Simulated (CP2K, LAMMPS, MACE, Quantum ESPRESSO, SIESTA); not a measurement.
# Whose minimum is lowest? Relaxing amorphous Zn39S26Se13 (78 atoms) by several methods

MACE MPA-0 medium, CP2K double zeta and SIESTA DZP each relax the atoms of amorphous Zn39S26Se13 (78 atoms) from one start, in the fixed cell. Which end lies lowest at the plane-wave level, and do they reach the same structure?

All numbers are calculated, not measured.

## (1) The structure

The cell holds 78 atoms (39 Zn, 26 S and 13 Se), with edges of 11.80, 11.80 and 11.80 Å. Recipe: 78 atoms (39 Zn, 26 S, 13 Se) placed at random at 4.46 g/cm³, melted at 2500 K for 10 ps at fixed volume with the Stillinger-Weber II-VI potential (Zhou et al., Phys. Rev. B 88, 085309 (2013)). Quenched from 2500 K to 300 K at 10 K/ps and fixed volume, held 5 ps, then minimised at fixed cell.

## (2) The judge

Quantum ESPRESSO 7.5: Kohn-Sham DFT, PBE, SSSP efficiency 1.3.0 pseudopotentials, plane waves. Its input for the start:

```
&control
  calculation = 'scf'
  pseudo_dir = './pseudo'
  outdir = './tmp'
  disk_io = 'none'
  tprnfor = .true.
  tstress = .true.
/
&system
  ibrav = 0
  nat = 78
  ntyp = 3
  ecutwfc = 60
  ecutrho = 480
  nosym = .true.
  occupations = 'smearing'
  smearing = 'fd'
  degauss = 0.003675
/
&electrons
  conv_thr = 3.9e-07
  electron_maxstep = 100
  mixing_beta = 0.4
  mixing_mode = 'plain'
  diagonalization = 'david'
/
ATOMIC_SPECIES
Zn 65.380 Zn.upf
S 32.060 S.upf
Se 78.971 Se.upf
CELL_PARAMETERS angstrom
11.80000 0.00000 0.00000
0.00000 11.80000 0.00000
0.00000 0.00000 11.80000
ATOMIC_POSITIONS crystal
Zn 0.60784 0.23001 0.05567
Zn 0.28681 0.12865 0.01877
Zn 0.35828 0.62068 0.45320
[... 73 atom lines left out ...]
Se 0.66731 0.06631 0.94181
Se 0.50125 0.84274 0.16693
K_POINTS gamma
```

The job ended after 11 min (4 MPI ranks of Arm Neoverse V2, shared host; peak memory 6.6 GiB).

At the start it finds an r.m.s. force component of 0.43 eV/Å and a pressure of 0.28 GPa. The same input is run at the end of each relaxation.

## (3) The relaxations

The DFT methods use the judge's functional, PBE. 

```
           method                      basis or training data  geometry steps  reached its threshold  own energy change (meV/atom)  r.m.s. move (Å)  largest move (Å)
MACE MPA-0 medium          trained on PBE(+U) plane-wave data              93                    yes                         -79.8             0.57              1.60
 CP2K double zeta  DZVP-MOLOPT-SR, GTH-PBE potentials, 640 Ry              45                     no                         -85.3             0.51              1.39
       SIESTA DZP    DZP orbitals, shift 0.01 Ry, mesh 400 Ry              43                     no                         -57.5             0.21              0.43
```

## (4) The ends, solved with plane waves

```csv
geometry,energy less the start's (meV/atom),r.m.s. force (eV/Å),longest force (eV/Å),pressure (GPa),Kohn-Sham gap (eV)
start,0.0,0.429,1.87,0.28,-
end of MACE MPA-0 medium,-82.3,0.080,0.51,1.99,-
end of CP2K double zeta,-85.5,0.030,0.13,1.64,0.46
end of SIESTA DZP,-49.5,0.122,0.45,0.31,-
```

A dash marks a value that wasn't kept, partly filled levels or a spacing under 0.15 eV.

## (5) Do they end in the same place?

Distances between the ends, with any common shift taken off:

```csv
ends,r.m.s. (Å),largest (Å)
MACE MPA-0 medium and CP2K double zeta,0.190,0.64
MACE MPA-0 medium and SIESTA DZP,0.507,1.43
CP2K double zeta and SIESTA DZP,0.441,1.22
```

Bonds, counted by one set of cutoffs taken from the start, with their mean length:

```csv
geometry,Zn-S (under 2.98 Å),Zn-Se (under 2.93 Å),S-Se (under 2.54 Å)
start,104 at 2.43 Å,51 at 2.51 Å,1 at 2.49 Å
MACE MPA-0 medium,105 at 2.39 Å,51 at 2.49 Å,0
CP2K double zeta,102 at 2.38 Å,51 at 2.49 Å,0
SIESTA DZP,103 at 2.41 Å,51 at 2.52 Å,0
```

## (6) What came out

By plane waves the end of CP2K double zeta lies lowest, 85.5 meV/atom under the start; MACE MPA-0 medium ends 3.3 meV/atom higher and SIESTA DZP ends 36.0 meV/atom higher. The plane-wave r.m.s. force is smallest after CP2K double zeta (0.030 eV/Å) and largest after SIESTA DZP (0.12 eV/Å), against 0.43 eV/Å at the start. CP2K double zeta and SIESTA DZP stopped short of their threshold, so those ends aren't minima even at their own level.

Own against plane-wave energy change: MACE MPA-0 medium -79.8 against -82.3, CP2K double zeta -85.3 against -85.5 and SIESTA DZP -57.5 against -49.5 meV/atom. The ends of MACE MPA-0 medium and SIESTA DZP differ by up to 1.43 Å for one atom, so they aren't one minimum, and their energies differ by path as well as by method. Bonds formed and lost against the start: MACE MPA-0 medium 10 and 10, CP2K double zeta 8 and 11 and SIESTA DZP 1 and 3, of 156. The pressure at the ends spans 0.3 to 2.0 GPa, from 0.3 GPa at the start.

Caveats: Plane waves didn't relax the cell themselves, so each end could still go down at that level. The methods had unlike step limits and thresholds. The quench rate of 10 K/ps is many orders above laboratory rates, so the cell is likely richer in defects and strain than a real sample. The reference samples only Γ, in a cell whose shortest periodic width is 12 Å. The plane-wave runs aren't exact: their cutoffs and mesh weren't converged further here. SIESTA's automatically made basis is far from complete, and its potentials were converted by us (checked for H, C, O, Si, Ge and Ca alone). Spin–orbit coupling is left out. Where levels are smeared, the DFT runs use Fermi–Dirac occupations at 580 K (0.05 eV), and energies are free energies.

[Logs are printed without paths, hosts, clocks, repeated set-up lines and the standing remarks that a program may print on its own settings, such as how far it seeks lower states.]

[Hosts, paths, dates, database ids (printed as entryN), source tags and the programs' standing remarks are cut or masked in the printed files.]
